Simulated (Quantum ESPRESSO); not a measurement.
# Angle-resolved view of monolayer T-CdBr2, strain +1 %, part 3 of 4

Aim: the bands that angle-resolved photoemission would see on monolayer T-CdBr2, strain +1 %, and the vacuum level. Spin–orbit coupling is left out of the bands unless a step names it.

Quantum ESPRESSO 7.5; DFT, PBEsol, plane waves, ultrasoft GBRV pseudopotentials, scalar-relativistic.

So far, gap on the k-mesh (eV): step 2 (relaxation) 3.29.

## (5) Bands by layer

The bands are solved at chosen points on the fixed potential, and their plane-wave coefficients give each state's share by layer.

File bands.in:

```
&control
  calculation = 'bands'
  prefix = 'pes'
  outdir = './tmp'
  pseudo_dir = './pp'
  verbosity = 'high'
/
&system
  ibrav = 0
  nat = 3
  ntyp = 2
  ecutwfc = 40.0
  ecutrho = 200.0
  occupations = 'smearing'
  nbnd = 21
  smearing = 'fd'
  degauss = 0.00147
/
&electrons
  conv_thr = 1.8e-08
  mixing_beta = 0.3
  electron_maxstep = 120
  mixing_mode = 'local-TF'
  diago_full_acc = .true.
/
ATOMIC_SPECIES
Br 79.9040 br_pbesol_v1.4.uspp.F.UPF
Cd 112.4140 cd_pbesol_v1.uspp.F.UPF
CELL_PARAMETERS angstrom
 3.989499780 0.000000000 0.000000000
 -1.994749890 3.455006550 0.000000000
 0.000000000 0.000000000 18.111666760
ATOMIC_POSITIONS crystal
Br 0.333333330 0.666666670 0.585389310
Cd 0.666666670 0.333333330 0.500000000
Br 0.000000000 0.000000000 0.414610690
K_POINTS crystal
48
 0.33333333 0.33333333 0.00000000 1
 0.31666667 0.31666667 0.00000000 1
 0.30000000 0.30000000 0.00000000 1
 0.28333333 0.28333333 0.00000000 1
 0.26666667 0.26666667 0.00000000 1
 0.25000000 0.25000000 0.00000000 1
 ! [... 40 more points ...]
 0.36666667 0.26666667 0.00000000 1
 0.35000000 0.30000000 0.00000000 1
```

Launch:

```sh
> OMP_NUM_THREADS=1 mpirun -n 4 pw.x -nk 4 -in bands.in > bands.out
```

Log:

```text
[banner, memory and clock lines left out]
Program PWSCF v.7.5 starts

          URL

     Atomic positions and unit cell read from directory:
     ./tmp/pes.save/

     Message from routine setup:
     using ibrav=0 with symmetry is DISCOURAGED, use correct ibrav instead

     G-vector sticks info

     bravais-lattice index     =            0
     lattice parameter (alat)  =       7.5391  a.u.
     unit-cell volume          =    1684.6991 (a.u.)^3
     number of atoms/cell      =            3
     number of atomic types    =            2
     number of electrons       =        26.00
     number of Kohn-Sham states=           21
     kinetic-energy cutoff     =      40.0000  Ry
     charge density cutoff     =     200.0000  Ry
     Exchange-correlation= SLA  PW   PSX  PSC
                           (   1   4  10   8   0   0   0)

     celldm(1)=   7.539062  celldm(2)=   0.000000  celldm(3)=   0.000000
     celldm(4)=   0.000000  celldm(5)=   0.000000  celldm(6)=   0.000000

     crystal axes: (cart. coord. in units of alat)
               a(1) = (   1.000000   0.000000   0.000000 )
               a(2) = (  -0.500000   0.866025   0.000000 )
               a(3) = (   0.000000   0.000000   4.539834 )

     reciprocal axes: (cart. coord. in units 2 pi/alat)
               b(1) = (  1.000000  0.577351 -0.000000 )
               b(2) = (  0.000000  1.154701  0.000000 )
               b(3) = (  0.000000 -0.000000  0.220272 )

     PseudoPot. # 1 for Br read from file:
     ./pp/br_pbesol_v1.4.uspp.F.UPF
     Pseudo is Ultrasoft + core correction, Zval =  7.0
     Generated by new atomic code, or converted to UPF format
     Using radial grid of  879 points,  6 beta functions with:
                l(1) =   0
                l(2) =   0
                l(3) =   1
                l(4) =   1
                l(5) =   2
                l(6) =   2
     Q(r) pseudized with  8 coefficients,  rinner =    1.200   1.200   1.200
                                                       1.200   1.200

     PseudoPot. # 2 for Cd read from file:
     ./pp/cd_pbesol_v1.uspp.F.UPF
     Pseudo is Ultrasoft + core correction, Zval = 12.0
     Generated by new atomic code, or converted to UPF format
     Using radial grid of  889 points,  6 beta functions with:
                l(1) =   0
                l(2) =   0
                l(3) =   1
                l(4) =   1
                l(5) =   2
                l(6) =   2
     Q(r) pseudized with  6 coefficients,  rinner =    1.000   1.000   1.000
                                                       1.000   1.000

     atomic species   valence    mass     pseudopotential
     Br                7.00    79.90400     Br( 1.00)
     Cd               12.00   112.41400     Cd( 1.00)

     12 Sym. Ops., with inversion, found ( 6 have fractional translation)

                                    s                        frac. trans.

      isym =  1     identity

 cryst.   s( 1) = (     1          0          0      )
                  (     0          1          0      )
                  (     0          0          1      )

 cart.    s( 1) = (  1.0000000 -0.0000000  0.0000000 )
                  (  0.0000000  1.0000000  0.0000000 )
                  (  0.0000000  0.0000000  1.0000000 )

      isym =  2     180 deg rotation - cart. axis [1,0,0]

 cryst.   s( 2) = (     1          0          0      )    f =( -0.3333333 )
                  (    -1         -1          0      )       (  0.3333333 )
                  (     0          0         -1      )       ( -0.0000000 )

 cart.    s( 2) = (  1.0000000 -0.0000000  0.0000000 )    f =( -0.5000000 )
                  (  0.0000000 -1.0000000  0.0000000 )       (  0.2886750 )
                  (  0.0000000  0.0000000 -1.0000000 )       ( -0.0000000 )

      isym =  3     120 deg rotation - cryst. axis [0,0,1]

 cryst.   s( 3) = (     0          1          0      )
                  (    -1         -1          0      )
                  (     0          0          1      )

 cart.    s( 3) = ( -0.5000000 -0.8660258  0.0000000 )
                  (  0.8660250 -0.5000000  0.0000000 )
                  (  0.0000000  0.0000000  1.0000000 )

      isym =  4     120 deg rotation - cryst. axis [0,0,-1]

 cryst.   s( 4) = (    -1         -1          0      )
                  (     1          0          0      )
                  (     0          0          1      )

 cart.    s( 4) = ( -0.5000000  0.8660258  0.0000000 )
                  ( -0.8660250 -0.5000000  0.0000000 )
                  (  0.0000000  0.0000000  1.0000000 )

      isym =  5     180 deg rotation - cryst. axis [0,1,0]

 cryst.   s( 5) = (    -1         -1          0      )    f =( -0.3333333 )
                  (     0          1          0      )       (  0.3333333 )
                  (     0          0         -1      )       ( -0.0000000 )

 cart.    s( 5) = ( -0.5000000 -0.8660258  0.0000000 )    f =( -0.5000000 )
                  ( -0.8660250  0.5000000  0.0000000 )       (  0.2886750 )
                  (  0.0000000  0.0000000 -1.0000000 )       ( -0.0000000 )

      isym =  6     180 deg rotation - cryst. axis [1,1,0]

 cryst.   s( 6) = (     0          1          0      )    f =( -0.3333333 )
                  (     1          0          0      )       (  0.3333333 )
                  (     0          0         -1      )       ( -0.0000000 )

 cart.    s( 6) = ( -0.5000000  0.8660258  0.0000000 )    f =( -0.5000000 )
                  (  0.8660250  0.5000000  0.0000000 )       (  0.2886750 )
                  (  0.0000000  0.0000000 -1.0000000 )       ( -0.0000000 )

      isym =  7     inversion

 cryst.   s( 7) = (    -1          0          0      )    f =( -0.3333333 )
                  (     0         -1          0      )       (  0.3333333 )
                  (     0          0         -1      )       ( -0.0000000 )

 cart.    s( 7) = ( -1.0000000  0.0000000  0.0000000 )    f =( -0.5000000 )
                  (  0.0000000 -1.0000000  0.0000000 )       (  0.2886750 )
                  (  0.0000000  0.0000000 -1.0000000 )       ( -0.0000000 )

      isym =  8     inv. 180 deg rotation - cart. axis [1,0,0]

 cryst.   s( 8) = (    -1          0          0      )
                  (     1          1          0      )
                  (     0          0          1      )

 cart.    s( 8) = ( -1.0000000  0.0000000  0.0000000 )
                  (  0.0000000  1.0000000  0.0000000 )
                  (  0.0000000  0.0000000  1.0000000 )

      isym =  9     inv. 120 deg rotation - cryst. axis [0,0,1]

 cryst.   s( 9) = (     0         -1          0      )    f =( -0.3333333 )
                  (     1          1          0      )       (  0.3333333 )
[...]
k(   11) = (   0.1666667   0.2886753   0.0000000), wk =   0.0416667
        k(   12) = (   0.1500000   0.2598077   0.0000000), wk =   0.0416667
        k(   13) = (   0.1333333   0.2309402   0.0000000), wk =   0.0416667
        k(   14) = (   0.1166667   0.2020727   0.0000000), wk =   0.0416667
        k(   15) = (   0.1000000   0.1732052   0.0000000), wk =   0.0416667
        k(   16) = (   0.0833333   0.1443376   0.0000000), wk =   0.0416667
[...]
cryst. coord.
[...]
k(   41) = (   0.4666667   0.0666667   0.0000000), wk =   0.0416667
        k(   42) = (   0.4500000   0.1000000   0.0000000), wk =   0.0416667
        k(   43) = (   0.4333333   0.1333333   0.0000000), wk =   0.0416667
        k(   44) = (   0.4166667   0.1666667   0.0000000), wk =   0.0416667
        k(   45) = (   0.4000000   0.2000000   0.0000000), wk =   0.0416667
        k(   46) = (   0.3833333   0.2333333   0.0000000), wk =   0.0416667
        k(   47) = (   0.3666667   0.2666667   0.0000000), wk =   0.0416667
        k(   48) = (   0.3500000   0.3000000   0.0000000), wk =   0.0416667

     Dense  grid:    80291 G-vectors     FFT dimensions: (  36,  36, 160)

     Smooth grid:    57617 G-vectors     FFT dimensions: (  36,  36, 144)

     Dynamical RAM for                 wfc:       2.31 MB

     Dynamical RAM for     wfc (w. buffer):       2.31 MB

     Dynamical RAM for           str. fact:       2.45 MB

     Dynamical RAM for           local pot:       0.00 MB

     Dynamical RAM for          nlocal pot:       5.93 MB

     Dynamical RAM for                qrad:       2.27 MB

     Dynamical RAM for          rho,v,vnew:       8.42 MB

     Dynamical RAM for           G-vectors:       5.03 MB

     Dynamical RAM for          h,s,v(r/c):       0.08 MB

     Dynamical RAM for          <psi|beta>:       0.02 MB

     Dynamical RAM for                 psi:       4.61 MB

     Dynamical RAM for                hpsi:       4.61 MB

     Dynamical RAM for                spsi:       4.61 MB

     Dynamical RAM for      wfcinit/wfcrot:       4.62 MB

     Dynamical RAM for           addusdens:      58.50 MB

     The potential is recalculated from file :
     ./tmp/pes.save/charge-density

     negative rho (up, down):  2.130E-02 0.000E+00
     Starting wfcs are   17 randomized atomic wfcs +    4 random wfcs

     Band Structure Calculation
     Davidson diagonalization with overlap

     Computing kpt #:     1  of    12 on this pool

     Computing kpt #:     2  of    12 on this pool

     Computing kpt #:     3  of    12 on this pool

     Computing kpt #:     4  of    12 on this pool

     Computing kpt #:     5  of    12 on this pool
     c_bands:  1 eigenvalues not converged

     Computing kpt #:     6  of    12 on this pool

     Computing kpt #:     7  of    12 on this pool

     Computing kpt #:     8  of    12 on this pool

     Computing kpt #:     9  of    12 on this pool

     Computing kpt #:    10  of    12 on this pool

     Computing kpt #:    11  of    12 on this pool

     Computing kpt #:    12  of    12 on this pool

     ethr =  6.92E-11,  avg # of iterations = 90.7

     End of band structure calculation

          k = 0.3333 0.5774 0.0000 (  7176 PWs)   bands (ev):

   -16.7395 -16.7395 -10.2135 -10.2135 -10.0944 -10.0944 -10.0646  -7.0438
    -5.7926  -5.7926  -5.4601  -3.9718  -3.9718   0.8979   3.9459   3.9459
     5.4838   5.7304   6.1467   6.1467   6.3937

          k = 0.3167 0.5485 0.0000 (  7180 PWs)   bands (ev):

   -16.7450 -16.7366 -10.2299 -10.2019 -10.0995 -10.0917 -10.0598  -7.0449
    -5.8091  -5.7932  -5.4177  -4.0136  -3.9289   0.8922   3.9273   3.9480
     5.4493   5.7040   6.1235   6.1258   6.4235

          k = 0.3000 0.5196 0.0000 (  7176 PWs)   bands (ev):

   -16.7551 -16.7345 -10.2486 -10.1960 -10.1013 -10.0950 -10.0500  -7.0461
    -5.8550  -5.7676  -5.3210  -4.0553  -3.8857   0.8796   3.9107   3.9175
     5.3630   5.6313   6.0695   6.0857   6.4287

          k = 0.2833 0.4907 0.0000 (  7170 PWs)   bands (ev):

   -16.7702 -16.7335 -10.2674 -10.1952 -10.1014 -10.1005 -10.0409  -7.0442
    -5.8933  -5.7204  -5.2038  -4.0935  -3.8462   0.8659   3.8683   3.8863
     5.2534   5.5119   6.0102   6.0238   6.3369

          k = 0.2667 0.4619 0.0000 (  7168 PWs)   bands (ev):

   -16.7907 -16.7335 -10.2850 -10.1977 -10.1070 -10.1022 -10.0349  -7.0366
    -5.9086  -5.6572  -5.0794  -4.1244  -3.8140   0.8550   3.8124   3.8452
     5.1392   5.3559   5.9188   5.9501   6.1552

          k = 0.2500 0.4330 0.0000 (  7184 PWs)   bands (ev):

   -16.8163 -16.7347 -10.3005 -10.2026 -10.1145 -10.1054 -10.0327  -7.0211
    -5.8951  -5.5836  -4.9539  -4.1440  -3.7915   0.8490   3.7574   3.7813
     5.0252   5.1839   5.7794   5.8468   5.9369

          k = 0.2333 0.4041 0.0000 (  7174 PWs)   bands (ev):

   -16.8467 -16.7371 -10.3138 -10.2094 -10.1226 -10.1111 -10.0345  -6.9970
    -5.8503  -5.5044  -4.8305  -4.1485  -3.7802   0.8482   3.6922   3.7065
     4.9037   5.0089   5.6329   5.7004   5.7233

          k = 0.2167 0.3753 0.0000 (  7186 PWs)   bands (ev):

   -16.8814 -16.7406 -10.3249 -10.2187 -10.1313 -10.1183 -10.0400  -6.9645
    -5.7739  -5.4231  -4.7119  -4.1354  -3.7805   0.8511   3.5816   3.6582
     4.7597   4.8335   5.4943   5.5535   5.5561

          k = 0.2000 0.3464 0.0000 (  7191 PWs)   bands (ev):

[...]
4.5859   4.6565   5.3360   5.4339   5.4879

          k = 0.1833 0.3175 0.0000 (  7209 PWs)   bands (ev):

[...]
4.3933   4.4793   5.1954   5.3310   5.4960

          k = 0.1667 0.2887 0.0000 (  7215 PWs)   bands (ev):

[...]
4.2025   4.3067   5.0861   5.2367   5.5563

          k = 0.1500 0.2598 0.0000 (  7221 PWs)   bands (ev):

[...]
4.0311   4.1449   5.0086   5.1419   5.6506

          k = 0.1333 0.2309 0.0000 (  7219 PWs)   bands (ev):

[...]
3.8866   4.0008   4.9556   5.0435   5.7398

          k = 0.1167 0.2021 0.0000 (  7223 PWs)   bands (ev):

[...]
3.7658   3.8835   4.9121   4.9436   5.7112

          k = 0.1000 0.1732 0.0000 (  7239 PWs)   bands (ev):

[...]
3.6632   3.8083   4.8462   4.8606   5.5972

          k = 0.0833 0.1443 0.0000 (  7251 PWs)   bands (ev):

[...]
3.5756   3.7986   4.7557   4.7909   5.4992

[...]
k = 0.4667 0.3464 0.0000 (  7188 PWs)   bands (ev):

[...]
4.6445   4.9872   6.0155   6.0596   6.3728

          k = 0.4500 0.3753 0.0000 (  7192 PWs)   bands (ev):

[...]
4.7049   4.8809   6.0344   6.0845   6.4809

          k = 0.4333 0.4041 0.0000 (  7186 PWs)   bands (ev):

[...]
4.7909   4.9042   6.0522   6.1065   6.5118

          k = 0.4167 0.4330 0.0000 (  7192 PWs)   bands (ev):

[...]
4.9029   5.0338   6.0621   6.1220   6.5444

          k = 0.4000 0.4619 0.0000 (  7170 PWs)   bands (ev):

   -16.7558 -16.7505 -10.2886 -10.2243 -10.1200 -10.0492 -10.0226  -7.0739
    -6.1032  -5.5127  -5.1327  -4.0192  -3.8482   0.7270   3.4444   4.2208
     5.0393   5.2092   6.0623   6.1275   6.5840

          k = 0.3833 0.4907 0.0000 (  7152 PWs)   bands (ev):

   -16.7515 -16.7445 -10.2689 -10.2091 -10.1179 -10.0622 -10.0374  -7.0613
    -6.0154  -5.6188  -5.2256  -4.0395  -3.8695   0.8071   3.6416   4.1098
     5.1917   5.4017   6.0614   6.1242   6.6026

          k = 0.3667 0.5196 0.0000 (  7164 PWs)   bands (ev):

   -16.7472 -16.7401 -10.2489 -10.2009 -10.1128 -10.0747 -10.0506  -7.0514
    -5.9237  -5.7040  -5.3280  -4.0339  -3.8979   0.8611   3.7962   4.0292
     5.3389   5.5780   6.0763   6.1215   6.5508

          k = 0.3500 0.5485 0.0000 (  7176 PWs)   bands (ev):

   -16.7431 -16.7382 -10.2298 -10.2027 -10.1037 -10.0858 -10.0604  -7.0456
    -5.8397  -5.7629  -5.4189  -4.0089  -3.9325   0.8898   3.8980   3.9769
     5.4458   5.6949   6.1176   6.1327   6.4473

     XML data file, pseudopotentials, collected wavefunctions

                                        0.00s GPU  (    1162 calls)
```

Run time: 81 s. Hardware: 4 MPI ranks of Arm Neoverse V1, shared host.

A(k,E), total over k along the path and E. Zero: valence-band maximum.

Values in eV⁻¹, 12 rows by 16 columns, each cell a mean:
```
0.70 0.74 0.75 0.79 0.87 0.55 0.19 0.32 0.82 0.88 0.88 0.84 0.78 0.85 0.84 0.71
0.05 0.05 0.05 0.06 0.10 0.49 0.87 0.74 0.20 0.08 0.09 0.16 0.22 0.14 0.07 0.05
0.04 0.04 0.04 0.05 0.05 0.08 0.10 0.09 0.06 0.05 0.05 0.05 0.05 0.05 0.04 0.04
0.06 0.06 0.07 0.08 0.09 0.11 0.13 0.12 0.10 0.09 0.08 0.08 0.08 0.07 0.06 0.06
0.27 0.34 0.38 0.39 0.58 1.07 1.57 1.32 0.90 0.78 0.73 0.72 0.71 0.50 0.34 0.27
1.75 1.72 1.97 2.48 2.88 3.50 3.15 3.37 3.23 2.46 1.71 1.51 1.48 1.64 1.73 1.75
1.10 1.35 1.63 1.87 1.55 0.48 0.31 0.36 0.91 1.60 1.75 1.81 1.82 1.83 1.55 1.11
1.98 1.70 1.18 0.48 0.28 0.28 0.29 0.29 0.28 0.40 0.96 0.99 0.86 0.97 1.44 1.97
0.99 0.99 0.97 0.93 0.87 0.82 0.80 0.81 0.84 0.90 0.96 1.05 1.18 1.12 1.02 1.00
0.19 0.18 0.15 0.13 0.11 0.10 0.10 0.10 0.10 0.12 0.14 0.19 0.22 0.21 0.20 0.19
0.19 0.18 0.18 0.17 0.16 0.15 0.15 0.15 0.15 0.16 0.17 0.19 0.19 0.19 0.19 0.19
2.96 2.86 2.68 2.42 2.19 2.04 1.99 2.01 2.11 2.31 2.54 2.68 2.72 2.76 2.86 2.96
```
Columns: k along the path (Å⁻¹) from 0 to 2.48; rows upwards: E (eV) from -6.57 to 4.49.

[end of part 3 of 4]

[Logs are printed without paths, hosts, clocks, repeated set-up lines and the standing remarks that a program may print on its own settings, such as how far it seeks lower states.]

[Hosts, paths, dates, database ids (printed as entryN), source tags and the programs' standing remarks are cut or masked in the printed files.]

[Maps of the electrostatic potential energy from the unnamed code leave out the sawtooth potential of an applied field or a dipole correction, so their vacuum need not be flat; work functions include it.]
